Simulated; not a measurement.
# V_N (0) in a 126-atom cell of Si3N4 (P6_3/m), part 2 of 2

Aim: the structure, spin and electronic states of V_N in Si3N4 (P6_3/m) with charge 0. The model is a cell of 126 host atoms with 1 N taken out.

Plane-wave PAW DFT, PBEsol and HSE06; relaxation and single points of a defect supercell.

So far: The structure; Relaxing the atoms, PBEsol.

## 3. Single point, HSE06

Level of this step: plane-wave PAW DFT, HSE06; single point of a supercell; PAW set soft_1.

Exact exchange opens the gap and lessens the self-interaction that spreads bound carriers; this run is a single point, since a relaxation would cost many times more.

q0_M1.xdefault/input.yaml

```yaml
crystal:
  checkpoint: "../q0_M1.relax.run"
  host: checkpoint
basis:
  ecutwfc: 420
  xc_grid: 2
hamiltonian:
  xc: hse06
  pseudopotentials: { kind: paw, paw: { folder: soft_1 } }
kpoints:
  mp_grid: { grid: [1, 1, 1], shift: [0.25, 0.25, 0.25] }
magnetization:
  spin_polarized: true
  initial_magnetization: 1
  spin_locking: { lock_magnetization: hard }
scf:
  occupations: { method: fixed }
  max_iter: 80
  exx: {}
output:
  forces: true
  charged_corrections:
    epsilon: [4.29, 4.29, 4.37]
    static_epsilon: [8.29, 8.29, 8.24]
    defect_position: [0.576408, 0.453209, 0.583333]
  eigenvalues: true
checkpoint:
  write: "../q0_M1.xdefault.run"
  compress: false
  write_wavefunctions: false
  write_every: 100000
```

Run with:

```sh
> dft run input.yaml --threads 32 --pin off --max-ram 84787MiB --backend cuda --events-out ev --progress --plain --runs-dir out --max-vram 78GiB
```

Numbers of over 12 decimals in the logs are rounded to 6 here.

Output:

```text
[...]
Warning: kpoints.mp_grid.shift: disabling space-group detection — at a shift other than 0 and half a step a hybrid functional's run that is held to the crystal's symmetry can end above its lowest state, and by default nothing tells of it, so the full k-mesh [...]
crystal.checkpoint: the structure is that of <dir>, a `relax` run, at its step 13: its result, under pbesol at a charge of 0 e; 125 atoms read, 0 with a starting moment; this deck's functional is hse06; no density is read with it (checkpoint.read); [...]
exact exchange: scf.exx.singularity resolves to wigner_seitz, which cuts the screened interaction at the faces of the exchange supercell's Wigner-Seitz cell, so that each pair interacts once, at the shortest of its separations (the periodic images that this [...]
[...]
davidson cushion auto → on  (no smearing: the cushion is to keep the highest requested band from converging to the state above it; pin scf.eigensolver.cushion to override)
[...]
Crystal: 125 atoms, lattice volume = 1318.628 Å³
Basis set: ecut = 420 eV, 25805 PW (Γ), exchange–correlation on 180×180×120 points (8 copies of the dense FFT grid, shifted against one another)
Bands: 411, of which v1, the nominal top of the filled ones, is band 286 counted from 1 (285 counted from 0)
Symmetry: 1 space group operations
k-points: 1
[...]
Starting moments: Σ|m| = 1 μB on 125 of 125 sites
[...]
iter 1 solved again at ethr=5.73e-2 eV; its pass at ethr=1.00e-1 eV (dr2=3.27e2 eV) is discarded
[...]
SCF iter   2: F=—  HF=-61731.408022 eV  |Δ(HF+E_count)|=    9.58e1  Δρ=2.81e-2 (↑2.80e-2 ↓2.81e-2)  dr2=3.42e1  dr2_m=5.29e-2  M=1.000 μB ∫|m|=1.024 μB  Hψ=1818
[...]
SCF iter  10: F=-61727.074125 eV  HF=-61727.074150 eV  |Δ(HF+E_count)|=   1.52e-5  Δρ=3.07e-5 (↑2.78e-5 ↓3.07e-5)  dr2=4.07e-5  dr2_m=2.76e-6  M=1.000 μB ∫|m|=1.084 μB  Hψ=2686
SCF 1 stopped early in 10 iterations: F = -61727.074125 eV  dr2 = 4.07e-5
[...]
Starting moments: Σ|m| = 1 μB on 125 of 125 sites; this step starts from the density that it was given
[...]
Exchange kernel: α = 0.2500, screened, ω = 0.2079 Å⁻¹, Wigner–Seitz truncation, v(0) = 933.9213 eV·Å³, q-mesh 1×1×1, nearest image of the exchange supercell L = 8.73 Å, pair-density grid 64×64×45, without the augmentation charges, whose exchange is taken in [...]
Frozen-core exchange: fock
SCF iter   1: F=—  HF=-61756.506815 eV  |Δ(HF+E_count)|=         —  Δρ=3.36e-3 (↑3.36e-3 ↓3.36e-3)  dr2=3.56e-1  dr2_m=4.82e-4  M=1.000 μB ∫|m|=1.132 μB  Hψ=6303
SCF iter   2: F=—  HF=-61756.627241 eV  |Δ(HF+E_count)|=   1.20e-1  Δρ=2.56e-3 (↑2.56e-3 ↓2.56e-3)  dr2=1.87e-1  dr2_m=4.37e-4  M=1.000 μB ∫|m|=1.120 μB  Hψ=3977
[...]
SCF iter   6: F=-61756.544981 eV  HF=-61756.544989 eV  |Δ(HF+E_count)|=   7.12e-5  Δρ=2.05e-5 (↑2.05e-5 ↓1.96e-5)  dr2=1.67e-5  dr2_m=1.11e-6  M=1.000 μB ∫|m|=1.125 μB  Hψ=2094
SCF 2 stopped early in 6 iterations: F = -61756.544981 eV  dr2 = 1.67e-5
  Residual-converged pass: ⟨swp⟩=4.0  Hψ=2514  notcnv=0  max |occ|·‖R‖ = 4.0e-6 eV (tolerance 6.7e-6 eV)  dr2=1.65e-5  dr2_m=1.13e-6  dr2_onsite=6.67e-7  max |Δocc| = 0.0e0
hybrid outer 1: dexx = +2.128e-1 eV, tail = 1.38e-4 eV
[...]
SCF iter   1: F=—  HF=-61756.542300 eV  |Δ(HF+E_count)|=         —  Δρ=1.27e-5 (↑1.24e-5 ↓1.27e-5)  dr2=6.60e-6  dr2_m=1.50e-7  M=1.000 μB ∫|m|=1.125 μB  Hψ=1906
[...]
SCF iter   2: F=—  HF=-61756.542304 eV  |Δ(HF+E_count)|=   3.75e-6  Δρ=8.77e-6 (↑8.51e-6 ↓8.77e-6)  dr2=2.32e-6  dr2_m=1.08e-7  M=1.000 μB ∫|m|=1.125 μB  Hψ=3011
[...]
SCF iter   8: F=-61756.542304 eV  HF=-61756.542304 eV  |Δ(HF+E_count)|=  5.46e-10  Δρ=7.07e-8 (↑7.07e-8 ↓7.07e-8)  dr2=2.83e-10  dr2_m=1.39e-11  M=1.000 μB ∫|m|=1.125 μB sched 1.00e-12)  Hψ=2172
SCF 3 converged in 8 iterations: F = -61756.542304 eV  dr2 = 2.83e-10
[...]
hybrid outer 2: dexx = +2.873e-6 eV, tail = 1.15e-8 eV, Δε = 1.32e-3 eV (about 1.34e-5 eV left of the loop's levels), ΔF = 2.12e-3 eV/Å (tail 1.09e-4)
this state was not tested for a lower state beside it, because the functional holds exact exchange (a hybrid, or Hartree-Fock), whose exchange loop this test does not read (fock_operator); [...]
hybrid SCF converged: 2 outer / 14 inner (+10 warm-up), last move |dexx| = 2.87e-6 eV, tail = 1.15e-8 eV
Magnetization: 1.0000 μB (286.0000 up, 285.0000 down)
Absolute magnetization: 1.1282 μB (∫|ρ↑−ρ↓|, with the PAW one-centre terms)
[...]
Per-site moments (μB) at R_I (Å): [(-4.88731254746865e-6, 0.716437), (2.5140325992680214e-5, 0.714228), (6.0086798038808756e-5, 0.715065), [... 6 left out ...]
Free energy (F): -61756.542304 eV
[...]
Internal energy: -61756.542304 eV  (E = F + TS)
E sigma→0 (E₀):  -61756.542304 eV
Fermi energy:    8.963402 (↑ 8.963402, ↓ 6.992364) eV
[...]
--- Forces (eV/Å), atoms counted from 1 ---
  atom   1  Si    -0.03525338    -0.02758834     0.00740903
  atom   2  Si    -0.04133649    -0.02126559    -0.00182775
  [... 4 atoms left out ...]
  [... 119 more lines of this table ...]
  max |Σ_I F_I| component: 2.44e-5 eV/Å
--- Band table (eV) ---
[...]
```

The job ended after 19 s (1 × NVIDIA GB200 with 32 threads of Arm Neoverse V2, shared host; peak memory 3.5 GiB; 94 s of CPU time).

Under HSE06 at one point at (¼, ¼, ¼) the largest force component on this structure is 0.38 eV/Å, so it isn't at rest in these settings. Filled and empty levels lie 1.94 eV apart, against 0.77 eV under PBEsol at the same k-points.

The largest moments in the atoms' spheres: Si100 0.09, N107 0.05, N74 0.04, N122 0.03, N41 0.03, N124 0.03 μB.

## 4. Results

| Property | Result |
| --- | --- |
| charge | 0 |
| total moment | 1.00 μB, locked in the input |
| energy gained in the first finished relaxation of this state as set up | 3.58 eV, from the randomly displaced start |
| largest displacement from the ideal sites (PBEsol) | 0.22 Å |
| atoms nearest to the centre (PBEsol) | Si 1.56, Si 1.61, Si 1.78, N 2.63, N 2.70, N 2.73, N 2.73 Å |
| largest moment in an atom's sphere | 0.09 μB on Si100, 1.8 Å from the centre |

What this shows: At charge 0 the cell relaxes by 3.58 eV from its start (a figure that depends in part on that start) in its first finished relaxation; after the last one (PBEsol) atoms stand up to 0.22 Å from the ideal sites. The energy fell by 3.584 eV from the randomly displaced start; against the sites as typed, Si59 ends farthest off, by 0.22 Å. The character of the states at the filling edge was not obtained, because no run with that analysis finished for this charge. Keep in mind: one k-point off the zone centre stands for the whole zone; the images are only 8.7 Å apart; the structures are those of PBEsol; force components of up to 0.38 eV/Å remain in a run at the final settings.

[Logs are printed without paths, hosts, clocks, repeated set-up lines and the standing remarks that a program may print on its own settings, such as how far it seeks lower states.]

[Hosts, paths, dates, database ids (printed as entryN), source tags and the programs' standing remarks are cut or masked in the printed files.]

[A defect's name tells the site on which it was built; relaxed atoms can leave that site.]

[For some hosts the program warned that the k-mesh of the response run may be too coarse for force constants and the static dielectric constant; such warnings are not shown here.]
